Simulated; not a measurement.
**MgO (Fm-3m): V_Mg, q = +1**

One charge state (+1) of a vacancy in MgO (Fm-3m), run in a cell of 54 host atoms with 1 Mg taken out.

Calculated with an electronic-structure code; plane-wave PAW DFT, r2SCAN; relaxation and single points of a defect supercell at fixed charge in a uniform background.

## 1. The structure

The cell holds 53 atoms: 26 Mg and 27 O. Cell: a = 8.925 Å, b = 8.925 Å, c = 8.925 Å, α = 60.0°, β = 60.0°, γ = 60.0°. It derives from MgO (space group Fm-3m). Nearest the centre at fractional (0.667, 0.667, 0.333): O28 at 2.10 Å, O44 at 2.10 Å, O32 at 2.10 Å, O50 at 2.10 Å, O46 at 2.10 Å, O34 at 2.10 Å, Mg35 at 2.98 Å, Mg9 at 2.98 Å. The cell carries charge +1.

As a file:

```xyz
53
Lattice="0.0000 6.3112 6.3112 6.3112 0.0000 6.3112 6.3112 6.3112 0.0000" Properties=species:S:1:pos:R:3 pbc="T T T"
Mg    0.0000    0.0000    0.0000
O     2.1037    2.1037    2.1037
Mg    2.1037    2.1037    0.0000
O     4.2075    4.2075    2.1037
Mg    4.2075    4.2075    0.0000
O     6.3112    6.3112    2.1037
Mg    2.1037    0.0000    2.1037
O     4.2075    2.1037    4.2075
Mg    4.2075    2.1037    2.1037
O     6.3112    4.2075    4.2075
Mg    6.3112    4.2075    2.1037
O     8.4150    6.3112    4.2075
Mg    4.2075    0.0000    4.2075
O     6.3112    2.1037    6.3112
Mg    6.3112    2.1037    4.2075
O     8.4150    4.2075    6.3112
Mg    8.4150    4.2075    4.2075
O    10.5187    6.3112    6.3112
Mg    0.0000    2.1037    2.1037
O     2.1037    4.2075    4.2075
Mg    2.1037    4.2075    2.1037
O     4.2075    6.3112    4.2075
Mg    4.2075    6.3112    2.1037
O     6.3112    8.4150    4.2075
Mg    2.1037    2.1037    4.2075
O     4.2075    4.2075    6.3112
Mg    4.2075    4.2075    4.2075
O     6.3112    6.3112    6.3112
Mg    6.3112    6.3112    4.2075
O     8.4150    8.4150    6.3112
Mg    4.2075    2.1037    6.3112
O     6.3112    4.2075    8.4150
Mg    6.3112    4.2075    6.3112
O     8.4150    6.3112    8.4150
Mg    8.4150    6.3112    6.3112
O    10.5187    8.4150    8.4150
Mg    0.0000    4.2075    4.2075
O     2.1037    6.3112    6.3112
Mg    2.1037    6.3112    4.2075
O     4.2075    8.4150    6.3112
Mg    4.2075    8.4150    4.2075
O     6.3112   10.5187    6.3112
Mg    2.1037    4.2075    6.3112
O     4.2075    6.3112    8.4150
Mg    4.2075    6.3112    6.3112
O     6.3112    8.4150    8.4150
Mg    6.3112    8.4150    6.3112
O     8.4150   10.5187    8.4150
Mg    4.2075    4.2075    8.4150
O     6.3112    6.3112   10.5187
O     8.4150    8.4150   10.5187
Mg    8.4150    8.4150    8.4150
O    10.5187   10.5187   10.5187
```

Screening for the image-charge correction: ε∞ = 3.24, ε0 = 10.37, from a response run on this crystal (DFPT, PBEsol) at that run's own cell.

The cell's shortest repeat is 8.9 Å.

Spin is on, and the cell's moment is fixed at 3 μB.

## 2. Geometry, r2SCAN

Random displacements of about 0.05 Å break the site symmetry at the start, so that the relaxation can reach a distorted minimum if there is one. Forces are taken at one point at (¼, ¼, ¼). The cell holds 1 electron fewer than the neutral one, with a uniform background that keeps it neutral on the whole. The moment is locked at 3 μB to get this spin state; other moments, where tried, are runs of their own.

Contents of qp1_M3.relax/input.yaml:

```yaml
crystal:
  lattice:
    - [0.0, 2.10374764, 2.10374764]
    - [2.10374764, 0.0, 2.10374764]
    - [2.10374764, 2.10374764, 0.0]
  atoms:
    - { symbol: Mg, position: [0.0, 0.0, 0.0] }
    - { symbol: O, position: [0.5, 0.5, 0.5] }
  supercell: [3, 3, 3]
  defects: [{ vacancy: 50 }]
total_charge: 1
basis:
  ecutwfc: 500
  xc_grid: 2
hamiltonian:
  xc: r2scan
  pseudopotentials: { kind: paw, paw: { folder: soft_1 } }
kpoints:
  mp_grid: { grid: [1, 1, 1], shift: [0.25, 0.25, 0.25] }
magnetization:
  spin_polarized: true
  initial_magnetization: 3
  spin_locking: { lock_magnetization: hard }
scf:
  occupations: { method: fixed }
  max_iter: 80
output:
  forces: true
  charged_corrections: { epsilon: 3.24, static_epsilon: 10.37 }
relax:
  f_tol: 0.02
  max_steps: 80
  random_displacement: { amplitude: 0.05, seed: 5113 }
checkpoint:
  write: "../qp1_M3.relax.run"
  compress: false
  write_wavefunctions: true
  write_every: 100000
```

Command:

```
> dft run input.yaml --threads 4 --pin off --max-ram 15073MiB --backend cpu --events-out ev --progress --plain --runs-dir out
```

Numbers of over 12 decimals in the logs are rounded to 6 here.

Output:

```text
[... repeated set-up lines and file paths are left out, and long positions are rounded to six places ...]
Warning: This run holds its total moment fixed (magnetization.spin_locking.lock_magnetization: hard) and mixes its density by anderson or broyden (scf.mixing.algorithm, typed or taken by auto). [...]
Engine: dft, aarch64-unknown-linux-gnu
Pseudopotentials: kind: paw
Pseudopotential: Mg, paw, valence charge 10, recommended cutoff 500 eV (meta_gga), soft_1/Mg.paw
Pseudopotential: O, paw, valence charge 6, recommended cutoff 500 eV (meta_gga), soft_1/O.paw
Functional definition: r2SCAN
  parameter k0 = 0.174
  parameter k1 = 0.065
  parameter a1 = 4.9479
  exchange = r2scan_x(k0 = k0, k1 = k1, a1 = a1)
  correlation = r2scan_c
Crystal: 53 atoms, lattice volume = 502.776 Å³
Basis set: ecut = 500 eV, 12675 PW (Γ), exchange–correlation on 144×144×144 points (8 copies of the dense FFT grid, shifted against one another)
Bands: 265, of which v1, the nominal top of the filled ones, is band 211 counted from 1 (210 counted from 0)
Symmetry: 1 space group operations
k-points: 1
Non-local potential: Mg, projectors of the file, l = 0: 3, l = 1: 2, l = 2: 1
Non-local potential: O, projectors of the file, l = 0: 2, l = 1: 2, l = 2: 1
PAW form: soft (Blöchl's): semilocal exchange-correlation on the pseudo side does not see the compensation charge
PAW frozen core: Mg, regenerated for the run's functional (the file was generated under x = pbe(κ = 0.804, μ = 0.219515), c = pbe(β = 0.066725))
PAW frozen core: O, regenerated for the run's functional (the file was generated under x = pbe(κ = 0.804, μ = 0.219515), c = pbe(β = 0.066725))
PAW one-centre angular grid: Mg, 302 points (default); XC on 224 Gauss nodes
PAW one-centre angular grid: O, 302 points (default); XC on 160 Gauss nodes
Initial density: superposition of atomic densities (chi_scale 0.1, normalization cell, long waves kept (reshape's long-wave potential 0.30 eV rms))
Starting moments: Σ|m| = 3 μB on 53 of 53 sites
Initial wavefunctions: pseudopotential atomic-orbital guess
Functional: x = r2scan, c = r2scan; τ floored in thin density (d = 2e-4 eV/Å³)
SCF iter   1: F=—  HF=-65515.903589 eV  |F-HF|=—  |Δ(HF+E_count)|=         —  Δρ=5.88e-2 (↑3.75e-2 ↓5.88e-2)  dr2=2.91e1  dr2_τ=5.48e-1  dr2_m=1.63e0  M=3.000 μB ∫|m|=3.165 μB  β_m=1.20  ethr=3.10e-3  ⟨swp⟩=5.0  Hψ=1530  notcnv=0  defer=102
preconditioner: auto → Resta (q_TF=auto, 2.649 Å⁻¹)  ε∞=3.1  [insulator: Δε(μ)=0.036 eV  Ē_g=16.721 eV  n_scr=168 (ndim 8)  ℏωp=24.2 eV  f_vac=0.002  ε∞_Penn≈3.1]
spin=Collinear: Resta preconditioning applied to the charge; magnetization (m = ρ↑ − ρ↓) channel mixes plain (no charge-response kernel on spin).
SCF iter   2: F=—  HF=-65519.477426 eV  |F-HF|=—  |Δ(HF+E_count)|=    3.57e0  Δρ=3.18e-2 (↑3.18e-2 ↓3.06e-2)  dr2=1.30e1  dr2_τ=1.10e-1  dr2_m=1.19e-1  M=3.000 μB ∫|m|=3.379 μB  β_m=1.20  ethr=3.10e-3  ⟨swp⟩=3.0  Hψ=999  notcnv=0  defer=97  κ⁻¹=1.0e0(r=1)
SCF iter   3: F=—  HF=-65522.252141 eV  |F-HF|=—  |Δ(HF+E_count)|=    2.77e0  Δρ=2.60e-2 (↑1.67e-2 ↓2.60e-2)  dr2=7.29e0  dr2_τ=8.91e-2  dr2_m=3.57e-1  M=3.000 μB ∫|m|=3.443 μB  β_m=1.20  ethr=3.08e-3  ⟨swp⟩=3.0  Hψ=872  notcnv=0  defer=102  κ⁻¹=1.6e-1(r=2)
SCF iter   4: F=—  HF=-65522.771680 eV  |F-HF|=—  |Δ(HF+E_count)|=   5.20e-1  Δρ=2.39e-2 (↑1.46e-2 ↓2.39e-2)  dr2=4.87e0  dr2_τ=8.58e-2  dr2_m=5.05e-1  M=3.000 μB ∫|m|=3.406 μB  β_m=1.20  ethr=1.73e-3  ⟨swp⟩=2.0  Hψ=677  notcnv=0  defer=104  κ⁻¹=1.4e-1(r=3)
SCF iter   5: F=—  HF=-65523.475855 eV  |F-HF|=—  |Δ(HF+E_count)|=   7.04e-1  Δρ=1.42e-2 (↑1.05e-2 ↓1.42e-2)  dr2=2.23e0  dr2_τ=3.03e-2  dr2_m=8.95e-2  M=3.000 μB ∫|m|=3.394 μB  β_m=1.20  ethr=1.16e-3  ⟨swp⟩=2.0  Hψ=619  notcnv=0  defer=104  κ⁻¹=6.6e-2(r=4)
SCF iter   6: F=—  HF=-65524.215466 eV  |F-HF|=—  |Δ(HF+E_count)|=   7.40e-1  Δρ=1.89e-2 (↑5.83e-3 ↓1.89e-2)  dr2=2.86e0  dr2_τ=5.16e-2  dr2_m=3.85e-1  M=3.000 μB ∫|m|=3.437 μB  β_m=1.20  ethr=5.29e-4  ⟨swp⟩=2.0  Hψ=696  notcnv=0  defer=104  κ⁻¹=3.2e-2(r=5)
SCF iter   7: F=—  HF=-65524.226889 eV  |F-HF|=—  |Δ(HF+E_count)|=   1.14e-2  Δρ=1.28e-2 (↑5.20e-3 ↓1.28e-2)  dr2=1.52e0  dr2_τ=2.18e-2  dr2_m=1.44e-1  M=3.000 μB ∫|m|=3.404 μB  β_m=1.20  ethr=5.29e-4  ⟨swp⟩=2.0  Hψ=501  notcnv=0  defer=104  κ⁻¹=4.5e-3(r=6)
SCF iter   8: F=—  HF=-65524.466082 eV  |F-HF|=—  |Δ(HF+E_count)|=   2.39e-1  Δρ=1.92e-2 (↑3.42e-3 ↓1.92e-2)  dr2=2.76e0  dr2_τ=5.05e-2  dr2_m=4.12e-1  M=3.000 μB ∫|m|=3.449 μB  β_m=1.20  ethr=3.62e-4  ⟨swp⟩=2.5  Hψ=628  notcnv=0  defer=104  κ⁻¹=1.5e-3(r=7)
SCF iter   9: F=—  HF=-65524.407086 eV  |F-HF|=—  |Δ(HF+E_count)|=   5.90e-2  Δρ=1.37e-2 (↑2.60e-3 ↓1.37e-2)  dr2=1.43e0  dr2_τ=2.35e-2  dr2_m=2.07e-1  M=3.000 μB ∫|m|=3.404 μB  β_m=1.20  ethr=3.62e-4  ⟨swp⟩=2.0  Hψ=477  notcnv=0  defer=104  κ⁻¹=1.4e-3(r=8)
SCF iter  10: F=—  HF=-65524.394543 eV  |F-HF|=—  |Δ(HF+E_count)|=   1.25e-2  Δρ=6.88e-3 (↑1.70e-3 ↓6.88e-3)  dr2=3.41e-1  dr2_τ=5.55e-3  dr2_m=4.96e-2  M=3.000 μB ∫|m|=3.387 μB  β_m=1.20  ethr=3.40e-4  ⟨swp⟩=2.0  Hψ=570  notcnv=0  defer=105  κ⁻¹=1.3e-3(r=8)
SCF iter  11: F=—  HF=-65524.396677 eV  |F-HF|=—  |Δ(HF+E_count)|=   2.13e-3  Δρ=4.39e-3 (↑1.70e-3 ↓4.39e-3)  dr2=1.47e-1  dr2_τ=2.04e-3  dr2_m=1.61e-2  M=3.000 μB ∫|m|=3.387 μB  β_m=1.20  ethr=8.09e-5  ⟨swp⟩=2.0  Hψ=438  notcnv=0  defer=105  κ⁻¹=3.1e-4(r=8)
SCF iter  12: F=—  HF=-65524.402285 eV  |F-HF|=—  |Δ(HF+E_count)|=   5.61e-3  Δρ=2.51e-3 (↑1.44e-3 ↓2.51e-3)  dr2=4.54e-2  dr2_τ=6.45e-4  dr2_m=4.24e-3  M=3.000 μB ∫|m|=3.385 μB  β_m=1.20  ethr=3.48e-5  ⟨swp⟩=2.0  Hψ=622  notcnv=0  defer=105  κ⁻¹=1.7e-4(r=8)
SCF iter  13: F=—  HF=-65524.409299 eV  |F-HF|=—  |Δ(HF+E_count)|=   7.01e-3  Δρ=3.03e-3 (↑8.88e-4 ↓3.03e-3)  dr2=6.30e-2  dr2_τ=1.10e-3  dr2_m=9.55e-3  M=3.000 μB ∫|m|=3.383 μB  β_m=1.20  ethr=1.08e-5  ⟨swp⟩=2.5  Hψ=630  notcnv=0  defer=105  κ⁻¹=1.4e-4(r=8)
SCF iter  14: F=—  HF=-65524.410854 eV  |F-HF|=—  |Δ(HF+E_count)|=   1.56e-3  Δρ=1.87e-3 (↑6.58e-4 ↓1.87e-3)  dr2=2.63e-2  dr2_τ=4.06e-4  dr2_m=3.58e-3  M=3.000 μB ∫|m|=3.382 μB  β_m=1.20  ethr=1.08e-5  ⟨swp⟩=2.0  Hψ=624  notcnv=0  defer=105  κ⁻¹=1.2e-4(r=8)
SCF iter  15: F=—  HF=-65524.411600 eV  |F-HF|=—  |Δ(HF+E_count)|=   7.45e-4  Δρ=1.44e-3 (↑4.08e-4 ↓1.44e-3)  dr2=1.57e-2  dr2_τ=2.53e-4  dr2_m=2.29e-3  M=3.000 μB ∫|m|=3.381 μB  β_m=1.20  ethr=6.24e-6  ⟨swp⟩=2.0  Hψ=482  notcnv=0  defer=105  κ⁻¹=1.0e-4(r=8)
SCF iter  16: F=—  HF=-65524.412372 eV  |F-HF|=—  |Δ(HF+E_count)|=   7.72e-4  Δρ=9.79e-4 (↑1.62e-4 ↓9.79e-4)  dr2=6.74e-3  dr2_τ=1.17e-4  dr2_m=1.11e-3  M=3.000 μB ∫|m|=3.380 μB  β_m=1.20  ethr=3.72e-6  ⟨swp⟩=2.0  Hψ=586  notcnv=0  defer=105  κ⁻¹=7.1e-4(r=8)
[...]
SCF iter   6: F=—  HF=-65525.607741 eV  |F-HF|=—  |Δ(HF+E_count)|=   5.73e-8  Δρ=1.35e-5 (↑2.12e-6 ↓1.35e-5)  dr2=1.27e-6  dr2_τ=2.31e-8  dr2_m=2.09e-7  M=3.000 μB ∫|m|=3.384 μB  β_m=1.20  ethr=1.14e-10  ⟨swp⟩=2.0  Hψ=624  notcnv=0  defer=96  κ⁻¹=3.0e-3(r=5)
SCF iter   7: F=—  HF=-65525.607741 eV  |F-HF|=—  |Δ(HF+E_count)|=  1.96e-10  Δρ=1.14e-5 (↑1.38e-6 ↓1.14e-5)  dr2=9.04e-7  dr2_τ=1.57e-8  dr2_m=1.48e-7  M=3.000 μB ∫|m|=3.384 μB  β_m=1.20  ethr=1.14e-10  ⟨swp⟩=1.0  Hψ=434  notcnv=0  defer=96  κ⁻¹=1.3e-3(r=6)
SCF iter   8: F=—  HF=-65525.607741 eV  |F-HF|=—  |Δ(HF+E_count)|=   1.02e-9  Δρ=8.71e-6 (↑8.56e-7 ↓8.71e-6)  dr2=5.64e-7  dr2_τ=9.29e-9  dr2_m=8.62e-8  M=3.000 μB ∫|m|=3.384 μB  β_m=1.20  ethr=1.14e-10  ⟨swp⟩=1.0  Hψ=434  notcnv=0  defer=96  κ⁻¹=1.1e-3(r=7)
SCF iter   9: F=—  HF=-65525.607741 eV  |F-HF|=—  |Δ(HF+E_count)|=   4.42e-9  Δρ=3.23e-6 (↑5.30e-7 ↓3.23e-6)  dr2=7.49e-8  dr2_τ=1.31e-9  dr2_m=1.17e-8  M=3.000 μB ∫|m|=3.384 μB  β_m=1.20  ethr=2.38e-11  ⟨swp⟩=2.0  Hψ=1160  notcnv=0  κ⁻¹=4.2e-4(r=8)
SCF iter  10: F=—  HF=-65525.607741 eV  |F-HF|=—  |Δ(HF+E_count)|=  2.33e-10  Δρ=3.46e-6 (↑4.03e-7 ↓3.46e-6)  dr2=8.58e-8  dr2_τ=1.43e-9  dr2_m=1.37e-8  M=3.000 μB ∫|m|=3.384 μB  β_m=1.20  ethr=1.78e-11  ⟨swp⟩=2.0  Hψ=834  notcnv=0  κ⁻¹=4.6e-4(r=8)
SCF iter  11: F=-65525.607741 eV  HF=-65525.607741 eV  |F-HF|=4.17e-9  |Δ(HF+E_count)|=  7.86e-10  Δρ=9.60e-7 (↑3.17e-7 ↓9.60e-7)  dr2=6.83e-9  dr2_τ=1.20e-10  dr2_m=9.40e-10  M=3.000 μB ∫|m|=3.384 μB  ethr=1.78e-11  ⟨swp⟩=2.0  Hψ=957  notcnv=0
SCF 6 converged in 11 iterations: F = -65525.607741 eV  dr2 = 6.83e-9
relax step   6: F+E_penalty+E_count = -65525.60774071 eV  Δ(F+E_penalty+E_count) = -6.801e-7 eV  max|allowed force component| = 1.754e-2 eV/Å  Δτ_max = 0.0000 Å  (11 SCF iters, accepted)
NSCF: frozen V_eff on 1 k-points
the band table was solved once a step of the walk had ended and its energy, with any forces and stress, was formed, with the checks that follow a solve (2260 applications of the Hamiltonian). They found nothing against the state; [...]
iter 1 solved again at ethr=2.06e-12 eV; its pass at ethr=3.10e-3 eV (dr2=8.69e-9 eV) is discarded
SCF iter   1: F=—  HF=-65525.607741 eV  |F-HF|=—  |Δ(HF+E_count)|=         —  Δρ=9.60e-7 (↑3.17e-7 ↓9.60e-7)  dr2=6.85e-9  dr2_τ=1.20e-10  dr2_m=9.39e-10  M=3.000 μB ∫|m|=3.384 μB  β_m=1.20  ethr=2.06e-12  ⟨swp⟩=2.5  Hψ=1918  notcnv=0
SCF iter   2: F=-65525.607741 eV  HF=-65525.607741 eV  |F-HF|=3.09e-9  |Δ(HF+E_count)|=  2.69e-10  Δρ=9.37e-7 (↑3.50e-7 ↓9.37e-7)  dr2=5.54e-9  dr2_τ=1.41e-10  dr2_m=1.15e-9  M=3.000 μB ∫|m|=3.384 μB  ethr=1.63e-12  ⟨swp⟩=2.0  Hψ=837  notcnv=0
SCF 7 converged in 2 iterations: F = -65525.607741 eV  dr2 = 5.54e-9
NSCF: frozen V_eff on 1 k-points
the band table was solved once a step of the walk had ended and its energy, with any forces and stress, was formed, with the checks that follow a solve (1585 applications of the Hamiltonian). They found nothing against the state; [...]
SCF converged after 2 iterations
Stability not checked: this state was not tested for a lower state beside it, because the mixer in use, unlike msr1, does not test its closes by its own steps (another_mixer; see scf.mixing.algorithm and scf.lower_state_search)
Magnetization: 3.0000 μB (212.0000 up, 209.0000 down)
Absolute magnetization: 3.3817 μB (∫|ρ↑−ρ↓|, with the PAW one-centre terms)
Spin contamination: 0.0114 ħ² per cell (⟨S²⟩ above its minimum at these occupations)
Per-site moments (μB) at R_I (Å): [(0.000985485, 0.845086), (0.085981, 0.867029), (-0.000603702, 0.868159), [... 50 left out ...]
Free energy (F): -65525.607741 eV
Harris-Foulkes:  -65525.607741 eV  (|F-HF|=3.09e-9)
Internal energy: -65525.607741 eV  (E = F + TS)
E sigma→0 (E₀):  -65525.607741 eV
Fermi energy:    7.374042 (↑ 7.087126, ↓ 7.374042) eV
--- Per-component energies (eV) ---
  E_band       = -8297.547125
  E_kinetic    = 6502.338134
  E_local      = -45508.725917  (includes V_loc(G=0)·N_el)
  E_nonlocal   = 6465.748966
  E_hartree    = 15250.461715
  E_xc         = -2621.152805
  E_vxc        = -3777.383237  (∫ρ·V_xc dr)
  E_paw        = -12361.601118  (= ΣΔE_a)
  E_vpaw       = -2723.168432  (= ΣTr[D̂ρ^β])
  E_aug_tail   = 0.007347  (compensation charges beyond the density's cutoff)
  E_vtau       = 242.712671  (kinetic-family band-sum trace: ∫τ·v_τ [+ j·A + Jᵃ·Aᵃ] dr)
  E_ewald      = -33251.140242
  E_core_change = -1.543820  (= ΣΔE_core)
  E_smearing   = -0.000000  (= −TS)
  E_closure    = -0.000000  (closes the sum)
  E_deformation_potential = 17.855230  (in the stress; not in F)
  Σ components = -65525.607741   (vs F -65525.607741, Δ=0.00e0)
--- Forces (eV/Å), atoms counted from 1 ---
  atom   1  Mg    -0.00129848     0.00640509    -0.01756261
  atom   2  O     -0.00633841    -0.00183254     0.00645318
  [... 25 atoms left out ...]
  atom  28  O      0.00354213     0.00170478    -0.00149525
  [... 3 atoms left out ...]
  atom  32  O      0.00122720    -0.01014785     0.00092935
  [... 1 atom left out ...]
  atom  34  O      0.01315569     0.00111530     0.00339980
  atom  35  Mg     0.00061347    -0.00570457     0.00111902
  [... 3 atoms left out ...]
  atom  39  Mg    -0.01018607     0.00035999    -0.01137812
  [... 4 atoms left out ...]
  atom  44  O     -0.00751874     0.00139902     0.00166189
  [... 1 atom left out ...]
  atom  46  O     -0.00581202     0.00482129     0.00168838
  atom  47  Mg    -0.00026850    -0.00307029    -0.00600844
  [... 2 atoms left out ...]
  atom  50  O     -0.00162330    -0.00404911     0.01394088
  [... 1 atom left out ...]
  atom  52  Mg     0.00660259    -0.00681576     0.00360829
  [... 1 atom left out ...]
  max |Σ_I F_I| component: 8.40e-3 eV/Å
--- Charged-cell corrections in eV (Makov–Payne, q = +1.000 e, ε = 10.370) ---
  F (periodic)     = -65525.607741  (uncorrected; the corrections below are reported, never added to it)
  E_corr1          = +0.252188  (monopole, q²α_M/2εL)
  F Makov-Payne    = -65525.355553  (F + E_corr1; no measured alignment; for a localised charge, not one spread in a band: unchecked)
  no potential alignment in this run, which stands beside a crystal: run the host's input off dft write-host-input, and read the two finished runs by dft place-levels (neither reads a slab, a wire or a sheet, whose cell leaves a vacuum)
--- Band table (eV) ---
  k-point 0 ↑: bands = ["-67.5908", "-67.5889", "-67.5870", "-67.5862", [... 257 left out ...] "20.8295", "20.8644", "20.9725", "21.1744"]
  k-point 0 ↓: bands = ["-67.5911", "-67.5894", "-67.5874", "-67.5868", [... 257 left out ...] "20.9786", "20.9878", "21.0327", "21.2129"]
--- Relaxed structure (6 steps of the walk, 6 accepted, 0 SCFs on fresh bases) ---
  F+E_penalty+E_count = -65525.60774071 eV   max|allowed force component| = 1.754e-2 eV/Å
  atoms:
    - { symbol: Mg, position: [0.002295, 0.004054, -0.001630] }
    - { symbol: O, position: [0.167177, 0.166110, 0.166214] }
    [... 25 atoms left out ...]
    - { symbol: O, position: [0.492048, 0.492429, 0.508287] }
    [... 3 atoms left out ...]
    - { symbol: O, position: [0.491732, 0.842047, 0.158403] }
    [... 1 atom left out ...]
    - { symbol: O, position: [0.491390, 0.841339, 0.508214] }
    - { symbol: Mg, position: [0.338128, 0.666830, 0.662078] }
    [... 3 atoms left out ...]
    - { symbol: Mg, position: [0.665910, -0.002003, 0.333535] }
    [... 4 atoms left out ...]
    - { symbol: O, position: [0.841728, 0.491070, 0.159194] }
    [... 1 atom left out ...]
    - { symbol: O, position: [0.842227, 0.491295, 0.508133] }
    - { symbol: Mg, position: [0.667832, 0.338850, 0.661241] }
    [... 2 atoms left out ...]
    - { symbol: O, position: [0.840480, 0.841268, 0.158911] }
    [... 1 atom left out ...]
    - { symbol: Mg, position: [0.666777, 0.666243, 0.663150] }
    [... 1 atom left out ...]
```

Wall time 4.3 min (4 threads of Arm Neoverse V1, shared host); peak memory 2.4 GiB.

The steps of the relaxation:

```csv
step,energy less that of the first step (eV),largest force component (eV/Å)
1,0.0000,1.0511
2,-0.8140,0.7166
3,-1.1728,0.1814
4,-1.1800,0.2436
5,-1.1948,0.0169
6,-1.1948,0.0175
```

The atoms that moved most (Å, from the sites as typed, ahead of the random displacement, the mean shift of all atoms taken out):

```csv
atom,dx,dy,dz,length
O46,-0.005,0.107,0.002,0.108
O44,-0.105,0.006,-0.003,0.106
O32,0.001,-0.104,0.004,0.104
O34,0.100,-0.002,-0.003,0.101
O28,0.003,0.002,-0.097,0.097
O50,-0.001,-0.004,0.096,0.096
Mg47,-0.001,-0.027,0.043,0.051
Mg13,0.028,0.001,-0.042,0.051
```

The largest force component ends at 0.0175 eV/Å, within the tolerance of 0.02 eV/Å. The energy fell by 1.19 eV, counted from the randomly displaced start.

Neighbours of the ideal centre at the end:

```csv
atom,distance (Å)
O50,2.199
O28,2.202
O34,2.206
O44,2.207
O32,2.208
O46,2.211
Mg13,2.923
Mg47,2.926
Mg9,2.931
Mg21,2.931
Mg37,2.932
Mg35,2.933
Mg49,2.937
Mg52,2.942
Mg15,2.943
Mg45,2.945
```

(Part 1 of 2 ends here.)

[Logs are printed without paths, hosts, clocks, repeated set-up lines and the standing remarks that a program may print on its own settings, such as how far it seeks lower states.]

[Hosts, paths, dates, database ids (printed as entryN), source tags and the programs' standing remarks are cut or masked in the printed files.]

[A defect's name tells the site on which it was built; relaxed atoms can leave that site.]

[For some hosts the program warned that the k-mesh of the response run may be too coarse for force constants and the static dielectric constant; such warnings are not shown here.]
